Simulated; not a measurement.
# Hf_Sr (+2) in a 54-atom cell of SrO (Fm-3m)

Aim: the structure, spin and electronic states of Hf_Sr in SrO (Fm-3m) with charge +2. The model is a cell of 54 host atoms with 1 Sr taken out and 1 Hf put in.

Main program and level: unnamed code; plane-wave PAW DFT, r2SCAN; relaxation and single points of a defect supercell at fixed charge in a uniform background.

### 1. The starting structure

The cell holds 54 atoms: 26 Sr, 27 O and 1 Hf. Its edges and angles: a = 10.947 Å, b = 10.947 Å, c = 10.947 Å, α = 60.0°, β = 60.0°, γ = 60.0°. It derives from SrO (space group Fm-3m). Nearest the centre at fractional (0.500, 0.500, 0.500): Hf27 at 0.00 Å, O30 at 2.58 Å, O36 at 2.58 Å, O52 at 2.58 Å, O48 at 2.58 Å, O46 at 2.58 Å, O34 at 2.58 Å, Sr11 at 3.65 Å. The cell carries charge +2.

As a file:

```xyz
54
Lattice="0.0000 7.7404 7.7404 7.7404 0.0000 7.7404 7.7404 7.7404 0.0000" Properties=species:S:1:pos:R:3 pbc="T T T"
Sr    2.5801    2.5801    2.5801
O     0.0000    0.0000    0.0000
Sr    5.1603    5.1603    2.5801
O     2.5801    2.5801    0.0000
Sr    7.7404    7.7404    2.5801
O     5.1603    5.1603    0.0000
Sr    5.1603    2.5801    5.1603
O     2.5801    0.0000    2.5801
Sr    7.7404    5.1603    5.1603
O     5.1603    2.5801    2.5801
Sr   10.3205    7.7404    5.1603
O     7.7404    5.1603    2.5801
Sr    7.7404    2.5801    7.7404
O     5.1603    0.0000    5.1603
Sr   10.3205    5.1603    7.7404
O     7.7404    2.5801    5.1603
Sr   12.9007    7.7404    7.7404
O    10.3205    5.1603    5.1603
Sr    2.5801    5.1603    5.1603
O     0.0000    2.5801    2.5801
Sr    5.1603    7.7404    5.1603
O     2.5801    5.1603    2.5801
Sr    7.7404   10.3205    5.1603
O     5.1603    7.7404    2.5801
Sr    5.1603    5.1603    7.7404
O     2.5801    2.5801    5.1603
Hf    7.7404    7.7404    7.7404
O     5.1603    5.1603    5.1603
Sr   10.3205   10.3205    7.7404
O     7.7404    7.7404    5.1603
Sr    7.7404    5.1603   10.3205
O     5.1603    2.5801    7.7404
Sr   10.3205    7.7404   10.3205
O     7.7404    5.1603    7.7404
Sr   12.9007   10.3205   10.3205
O    10.3205    7.7404    7.7404
Sr    2.5801    7.7404    7.7404
O     0.0000    5.1603    5.1603
Sr    5.1603   10.3205    7.7404
O     2.5801    7.7404    5.1603
Sr    7.7404   12.9007    7.7404
O     5.1603   10.3205    5.1603
Sr    5.1603    7.7404   10.3205
O     2.5801    5.1603    7.7404
Sr    7.7404   10.3205   10.3205
O     5.1603    7.7404    7.7404
Sr   10.3205   12.9007   10.3205
O     7.7404   10.3205    7.7404
Sr    7.7404    7.7404   12.9007
O     5.1603    5.1603   10.3205
Sr   10.3205   10.3205   12.9007
O     7.7404    7.7404   10.3205
Sr   12.9007   12.9007   12.9007
O    10.3205   10.3205   10.3205
```

Screening for the image-charge correction: ε∞ = 3.86, ε0 = 21.43, computed on the host (DFPT, PBEsol, on the r2SCAN cell), and a cell off the functional's own equilibrium shifts the ionic part.

The cell's shortest repeat is 10.9 Å.

### 2. Relaxation, r2SCAN

Random displacements of about 0.05 Å break the site symmetry at the start, so that the relaxation can reach a distorted minimum if there is one. Forces are taken at one point at (¼, ¼, ¼). The cell holds 2 electrons fewer than the neutral one, with a uniform background that keeps it neutral on the whole.

qp2.relax/input.yaml

```yaml
crystal:
  lattice:
    - [0.0, 2.58013597, 2.58013597]
    - [2.58013597, 0.0, 2.58013597]
    - [2.58013597, 2.58013597, 0.0]
  atoms:
    - { symbol: Sr, position: [0.5, 0.5, 0.5] }
    - { symbol: O, position: [0.0, 0.0, 0.0] }
  supercell: [3, 3, 3]
  defects: [{ substitution: { at: 26, symbol: Hf } }]
total_charge: 2
basis:
  ecutwfc: 500
  xc_grid: 2
hamiltonian:
  xc: r2scan
  pseudopotentials: { kind: paw, paw: { folder: soft_1 } }
kpoints:
  mp_grid: { grid: [1, 1, 1], shift: [0.25, 0.25, 0.25] }
scf:
  occupations: { method: fixed }
  max_iter: 100
output:
  forces: true
  charged_corrections: { epsilon: 3.86, static_epsilon: 21.43 }
relax:
  f_tol: 0.02
  max_steps: 80
  random_displacement: { amplitude: 0.05, seed: 6691 }
checkpoint:
  write: "../qp2.relax.run"
  compress: false
  write_wavefunctions: true
  write_every: 100000
```

Run with:

```
$ dft run input.yaml --threads 4 --pin off --max-ram 15073MiB --backend cpu --events-out ev --progress --plain --runs-dir out
```

Numbers of over 12 decimals in the logs are rounded to 6 here.

Log:

```text
[... repeated set-up lines and file paths are left out, and long positions are rounded to six places ...]
Engine: dft, x86_64-unknown-linux-gnu
Pseudopotentials: kind: paw
Pseudopotential: Sr, paw, valence charge 10, recommended cutoff 500 eV (meta_gga), soft_1/Sr.paw
Pseudopotential: O, paw, valence charge 6, recommended cutoff 500 eV (meta_gga), soft_1/O.paw
Pseudopotential: Hf, paw, valence charge 26, recommended cutoff 500 eV (meta_gga), soft_1/Hf.paw
Functional definition: r2SCAN
  parameter k0 = 0.174
  parameter k1 = 0.065
  parameter a1 = 4.9479
  exchange = r2scan_x(k0 = k0, k1 = k1, a1 = a1)
  correlation = r2scan_c
Crystal: 54 atoms, lattice volume = 927.516 Å³
Basis set: ecut = 500 eV, 23505 PW (Γ), exchange–correlation on 160×160×160 points (8 copies of the dense FFT grid, shifted against one another)
Bands: 277, of which v1, the nominal top of the filled ones, is band 223 counted from 1 (222 counted from 0)
Symmetry: 1 space group operations
k-points: 1
Non-local potential: Sr, projectors of the file, l = 0: 3, l = 1: 2, l = 2: 2
Non-local potential: O, projectors of the file, l = 0: 2, l = 1: 2, l = 2: 1
Non-local potential: Hf, projectors of the file, l = 0: 3, l = 1: 2, l = 2: 2, l = 3: 3
PAW form: soft (Blöchl's): semilocal exchange-correlation on the pseudo side does not see the compensation charge
PAW frozen core: Sr, regenerated for the run's functional (the file was generated under x = pbe(κ = 0.804, μ = 0.219515), c = pbe(β = 0.066725))
PAW frozen core: O, regenerated for the run's functional (the file was generated under x = pbe(κ = 0.804, μ = 0.219515), c = pbe(β = 0.066725))
PAW frozen core: Hf, regenerated for the run's functional (the file was generated under x = pbe(κ = 0.804, μ = 0.219515), c = pbe(β = 0.066725))
PAW one-centre angular grid: Sr, 302 points (default); XC on 160 Gauss nodes
PAW one-centre angular grid: O, 302 points (default); XC on 160 Gauss nodes
PAW one-centre angular grid: Hf, 974 points (default); XC on 224 Gauss nodes
Initial density: superposition of atomic densities (chi_scale 0.1, normalization cell, long waves kept (reshape's long-wave potential 0.10 eV rms))
Initial wavefunctions: pseudopotential atomic-orbital guess
Functional: x = r2scan, c = r2scan; τ floored in thin density (d = 2e-4 eV/Å³)
SCF iter   1: F=—  HF=-123627.954368 eV  |F-HF|=—  |Δ(HF+E_count)|=         —  Δρ=7.50e-2  dr2=4.40e1  dr2_τ=1.98e0  ethr=3.10e-3  ⟨swp⟩=6.0  Hψ=950  notcnv=0  defer=51
preconditioner: auto → Resta (q_TF=auto, 2.415 Å⁻¹)  ε∞=3.3  [insulator: Δε(μ)=1.999 eV  Ē_g=15.717 eV  n_scr=228 (ndim 8)  ℏωp=24.0 eV  f_vac=0.000  ε∞_Penn≈3.3]
SCF iter   2: F=—  HF=-123625.568889 eV  |F-HF|=—  |Δ(HF+E_count)|=    2.39e0  Δρ=3.27e-2  dr2=1.42e1  dr2_τ=1.47e0  ethr=3.10e-3  ⟨swp⟩=3.0  Hψ=594  notcnv=0  defer=51
SCF iter   3: F=—  HF=-123624.526066 eV  |F-HF|=—  |Δ(HF+E_count)|=    1.04e0  Δρ=1.78e-2  dr2=3.21e0  dr2_τ=2.52e-1  ethr=3.10e-3  ⟨swp⟩=4.0  Hψ=429  notcnv=0  defer=51
SCF iter   4: F=—  HF=-123625.281802 eV  |F-HF|=—  |Δ(HF+E_count)|=   7.56e-1  Δρ=1.17e-2  dr2=1.26e0  dr2_τ=1.12e-1  ethr=7.19e-4  ⟨swp⟩=3.0  Hψ=530  notcnv=0  defer=51
SCF iter   5: F=—  HF=-123625.141159 eV  |F-HF|=—  |Δ(HF+E_count)|=   1.41e-1  Δρ=2.79e-3  dr2=7.08e-2  dr2_τ=8.96e-3  ethr=2.83e-4  ⟨swp⟩=4.0  Hψ=432  notcnv=0  defer=51
SCF iter   6: F=—  HF=-123625.155660 eV  |F-HF|=—  |Δ(HF+E_count)|=   1.45e-2  Δρ=7.03e-4  dr2=4.19e-3  dr2_τ=4.22e-4  ethr=1.59e-5  ⟨swp⟩=3.0  Hψ=383  notcnv=0  defer=52
SCF iter   7: F=—  HF=-123625.159501 eV  |F-HF|=—  |Δ(HF+E_count)|=   3.84e-3  Δρ=4.13e-4  dr2=1.40e-3  dr2_τ=1.43e-4  ethr=9.39e-7  ⟨swp⟩=2.0  Hψ=454  notcnv=0  defer=52
SCF iter   8: F=—  HF=-123625.159312 eV  |F-HF|=—  |Δ(HF+E_count)|=   1.89e-4  Δρ=8.52e-5  dr2=6.18e-5  dr2_τ=7.64e-6  ethr=3.14e-7  ⟨swp⟩=2.0  Hψ=452  notcnv=0  defer=52
SCF iter   9: F=—  HF=-123625.159342 eV  |F-HF|=—  |Δ(HF+E_count)|=   3.02e-5  Δρ=5.97e-5  dr2=3.32e-5  dr2_τ=3.36e-6  ethr=2.24e-9  ⟨swp⟩=5.0  Hψ=1027  notcnv=0
SCF iter  10: F=-123625.159335 eV  HF=-123625.159339 eV  |F-HF|=3.15e-6  |Δ(HF+E_count)|=   3.66e-6  Δρ=1.78e-5  dr2=3.99e-6  dr2_τ=4.17e-7  ethr=2.24e-9  ⟨swp⟩=3.0  Hψ=1033  notcnv=0
SCF 1 converged in 10 iterations: F = -123625.159335 eV  dr2 = 3.99e-6
  greatest PAW one-centre occupation: 0.999 electrons in one spin orbital (limit 2), on the Hf atom at site 26 (counted from 0), in its partial waves of l = 3
relax step   1: F+E_penalty+E_count = -123625.15933545 eV  Δ(F+E_penalty+E_count) = +0.000e0 eV  max|allowed force component| = 3.653e0 eV/Å  Δτ_max = 0.0000 Å  (10 SCF iters, dr2 threshold 1.00e-5 eV, accepted)
[... the SCF cycles and remarks between the steps are left out from here to the last step ...]
relax step   2: F+E_penalty+E_count = -123629.00107159 eV  Δ(F+E_penalty+E_count) = -3.842e0 eV  max|allowed force component| = 2.314e0 eV/Å  Δτ_max = 0.1950 Å  (7 SCF iters, dr2 threshold 1.00e-4 eV, accepted)
relax step   3: F+E_penalty+E_count = -123630.75000823 eV  Δ(F+E_penalty+E_count) = -1.749e0 eV  max|allowed force component| = 1.006e0 eV/Å  Δτ_max = 0.1814 Å  (6 SCF iters, dr2 threshold 1.00e-4 eV, accepted)
relax step   4: F+E_penalty+E_count = -123630.95300603 eV  Δ(F+E_penalty+E_count) = -2.030e-1 eV  max|allowed force component| = 5.675e-1 eV/Å  Δτ_max = 0.1377 Å  (6 SCF iters, dr2 threshold 1.00e-4 eV, accepted)
relax step   5: F+E_penalty+E_count = -123631.00911469 eV  Δ(F+E_penalty+E_count) = -5.611e-2 eV  max|allowed force component| = 1.493e-2 eV/Å  Δτ_max = 0.0466 Å  (5 SCF iters, dr2 threshold 6.09e-5 eV, accepted)
iter 1 solved again at ethr=3.19e-9 eV; its pass at ethr=3.10e-3 eV (dr2=1.42e-5 eV) is discarded
SCF iter   1: F=—  HF=-123631.009118 eV  |F-HF|=—  |Δ(HF+E_count)|=         —  Δρ=4.00e-5  dr2=1.42e-5  dr2_τ=2.43e-6  ethr=3.19e-9  ⟨swp⟩=1.0  Hψ=710  notcnv=0  defer=52
SCF iter   2: F=—  HF=-123631.009118 eV  |F-HF|=—  |Δ(HF+E_count)|=   2.20e-7  Δρ=1.92e-5  dr2=4.04e-6  dr2_τ=3.71e-7  ethr=3.19e-9  ⟨swp⟩=2.0  Hψ=414  notcnv=0  defer=52
SCF iter   3: F=—  HF=-123631.009119 eV  |F-HF|=—  |Δ(HF+E_count)|=   8.81e-7  Δρ=1.11e-5  dr2=1.42e-6  dr2_τ=7.42e-8  ethr=9.06e-10  ⟨swp⟩=2.0  Hψ=406  notcnv=0  defer=52
SCF iter   4: F=-123631.009120 eV  HF=-123631.009120 eV  |F-HF|=5.36e-8  |Δ(HF+E_count)|=   6.08e-7  Δρ=1.54e-6  dr2=1.51e-8  dr2_τ=3.06e-9  ethr=2.24e-11  ⟨swp⟩=3.0  Hψ=1151  notcnv=0
SCF 6 converged in 4 iterations: F = -123631.009120 eV  dr2 = 1.51e-8
relax step   6: F+E_penalty+E_count = -123631.00911986 eV  Δ(F+E_penalty+E_count) = -5.165e-6 eV  max|allowed force component| = 1.503e-2 eV/Å  Δτ_max = 0.0000 Å  (4 SCF iters, accepted)
NSCF: frozen V_eff on 1 k-points
the band table was solved once a step of the walk had ended and its energy, with any forces and stress, was formed, with the checks that follow a solve (1436 applications of the Hamiltonian). They found nothing against the state; [...]
iter 1 solved again at ethr=3.38e-12 eV; its pass at ethr=3.10e-3 eV (dr2=1.51e-8 eV) is discarded
SCF iter   1: F=—  HF=-123631.009120 eV  |F-HF|=—  |Δ(HF+E_count)|=         —  Δρ=1.55e-6  dr2=1.51e-8  dr2_τ=3.07e-9  ethr=3.38e-12  ⟨swp⟩=2.0  Hψ=920  notcnv=0
SCF iter   2: F=-123631.009120 eV  HF=-123631.009120 eV  |F-HF|=4.31e-9  |Δ(HF+E_count)|=   1.65e-8  Δρ=9.66e-7  dr2=6.63e-9  dr2_τ=9.58e-10  ethr=3.38e-12  ⟨swp⟩=4.0  Hψ=734  notcnv=0
SCF 7 converged in 2 iterations: F = -123631.009120 eV  dr2 = 6.63e-9
NSCF: frozen V_eff on 1 k-points
the band table was solved once a step of the walk had ended and its energy, with any forces and stress, was formed, with the checks that follow a solve (989 applications of the Hamiltonian). They found nothing against the state; [...]
SCF converged after 2 iterations
Free energy (F): -123631.009120 eV
Harris-Foulkes:  -123631.009120 eV  (|F-HF|=4.31e-9)
Internal energy: -123631.009120 eV  (E = F + TS)
E sigma→0 (E₀):  -123631.009120 eV
Fermi energy:    7.651606 eV
--- Per-component energies (eV) ---
  E_band       = -2064.897284
  E_kinetic    = 11076.846383
  E_local      = -33800.859279  (includes V_loc(G=0)·N_el)
  E_nonlocal   = 7493.879377
  E_hartree    = 11326.901534
  E_xc         = -6490.853009
  E_vxc        = -7522.714293  (∫ρ·V_xc dr)
  E_paw        = -82667.683313  (= ΣΔE_a)
  E_vpaw       = -2396.493233  (= ΣTr[D̂ρ^β])
  E_aug_tail   = 0.007432  (compensation charges beyond the density's cutoff)
  E_vtau       = 430.626079  (kinetic-family band-sum trace: ∫τ·v_τ [+ j·A + Jᵃ·Aᵃ] dr)
  E_ewald      = -30564.910446
  E_core_change = -4.337797  (= ΣΔE_core)
  E_smearing   = -0.000000  (= −TS)
  E_closure    = 0.000000  (closes the sum)
  E_deformation_potential = 37.230105  (in the stress; not in F)
  Σ components = -123631.009120   (vs F -123631.009120, Δ=0.00e0)
--- Forces (eV/Å), atoms counted from 1 ---
  atom   1  Sr    -0.00185515     0.00024704     0.01005870
  atom   2  O     -0.00558535    -0.00943856    -0.00645112
  [... 6 atoms left out ...]
  atom   9  Sr    -0.00290149    -0.00358906    -0.00570574
  [... 1 atom left out ...]
  atom  11  Sr     0.00928477    -0.00278197    -0.00827679
  [... 3 atoms left out ...]
  atom  15  Sr     0.00620404    -0.00762389    -0.00515532
  [... 11 atoms left out ...]
  atom  27  Hf     0.00274163    -0.00028061    -0.00421509
  [... 2 atoms left out ...]
  atom  30  O      0.00093893    -0.00527476    -0.00660494
  [... 3 atoms left out ...]
  atom  34  O     -0.00515994    -0.00288725     0.00570719
  [... 1 atom left out ...]
  atom  36  O      0.00057564    -0.00010125     0.00108850
  [... 9 atoms left out ...]
  atom  46  O     -0.00867396    -0.00145259     0.00079941
  [... 1 atom left out ...]
  atom  48  O     -0.00147688     0.00465656    -0.00496578
  [... 3 atoms left out ...]
  atom  52  O      0.00831795    -0.00661264     0.01336254
  [... 2 atoms left out ...]
  max |Σ_I F_I| component: 4.06e-3 eV/Å
--- Charged-cell corrections in eV (Makov–Payne, q = +2.000 e, ε = 21.430) ---
  F (periodic)     = -123631.009120  (uncorrected; the corrections below are reported, never added to it)
  E_corr1          = +0.398008  (monopole, q²α_M/2εL)
  F Makov-Payne    = -123630.611112  (F + E_corr1; no measured alignment; for a localised charge, not one spread in a band: unchecked)
  no potential alignment in this run, which stands beside a crystal: run the host's input off dft write-host-input, and read the two finished runs by dft place-levels (neither reads a slab, a wire or a sheet, whose cell leaves a vacuum)
--- Band table (eV) ---
  k-point 0: bands = ["-54.1882", "-25.9403", "-25.8897", "-25.8874", [... 269 left out ...] "15.5473", "15.5483", "15.6125", "15.7591"]
--- Relaxed structure (6 steps of the walk, 6 accepted, 0 SCFs on fresh bases) ---
  F+E_penalty+E_count = -123631.00911986 eV   max|allowed force component| = 1.503e-2 eV/Å
  atoms:
    - { symbol: Sr, position: [0.167548, 0.167078, 0.167202] }
    - { symbol: O, position: [0.000635, 6.161846311609456e-5, -6.83813450659674e-5] }
    [... 6 atoms left out ...]
    - { symbol: Sr, position: [0.168123, 0.499986, 0.499871] }
    [... 1 atom left out ...]
    - { symbol: Sr, position: [0.168167, 0.499933, 0.832372] }
    [... 3 atoms left out ...]
    - { symbol: Sr, position: [0.168225, 0.832248, 0.499928] }
    [... 11 atoms left out ...]
    - { symbol: Hf, position: [0.500573, 0.499862, 0.500007] }
    [... 2 atoms left out ...]
    - { symbol: O, position: [0.360456, 0.359636, 0.640284] }
    [... 3 atoms left out ...]
    - { symbol: O, position: [0.360312, 0.640050, 0.360025] }
    [... 1 atom left out ...]
    - { symbol: O, position: [0.360285, 0.640130, 0.640256] }
    [... 9 atoms left out ...]
    - { symbol: O, position: [0.640622, 0.359790, 0.359984] }
    [... 1 atom left out ...]
    - { symbol: O, position: [0.640772, 0.359701, 0.640228] }
    [... 3 atoms left out ...]
    - { symbol: O, position: [0.640703, 0.639817, 0.359918] }
    [... 2 atoms left out ...]
```

Run time: 1.8 min. Hardware: 4 threads of Intel Xeon 6975P-C (Granite Rapids), shared host; peak memory 2.4 GiB; 5.8 min of CPU time.

The steps of the relaxation:

```tsv
step	energy less that of the first step (eV)	largest force component (eV/Å)
1	0.0000	3.6527
2	-3.8417	2.3141
3	-5.5907	1.0063
4	-5.7937	0.5675
5	-5.8498	0.0149
6	-5.8498	0.0150
```

The atoms that moved most (Å, from the sites as typed, ahead of the random displacement, the mean shift of all atoms taken out):

```tsv
atom	dx	dy	dz	length
O52	-0.001	0.001	-0.412	0.412
O46	0.412	0.001	0.000	0.412
O34	0.001	0.412	-0.001	0.412
O30	0.000	0.002	0.410	0.410
O36	-0.409	0.000	0.000	0.409
O48	0.000	-0.409	0.000	0.409
Sr13	0.001	-0.034	0.000	0.034
Sr37	-0.032	0.000	0.000	0.032
```

The largest force component ends at 0.0150 eV/Å, within the tolerance of 0.02 eV/Å. The energy fell by 5.85 eV, counted from the randomly displaced start.

Neighbours of Hf27 at the end:

```tsv
atom	distance (Å)
O52	2.168
O46	2.168
O34	2.169
O30	2.170
O48	2.171
O36	2.171
Sr23	3.638
Sr43	3.638
Sr15	3.638
Sr45	3.638
Sr39	3.638
Sr11	3.638
Sr31	3.639
Sr29	3.639
Sr33	3.639
Sr21	3.639
```

(Part 1 of 2 ends here.)

[Logs are printed without paths, hosts, clocks, repeated set-up lines and the standing remarks that a program may print on its own settings, such as how far it seeks lower states.]

[Hosts, paths, dates, database ids (printed as entryN), source tags and the programs' standing remarks are cut or masked in the printed files.]

[A defect's name tells the site on which it was built; relaxed atoms can leave that site.]

[For some hosts the program warned that the k-mesh of the response run may be too coarse for force constants and the static dielectric constant; such warnings are not shown here.]
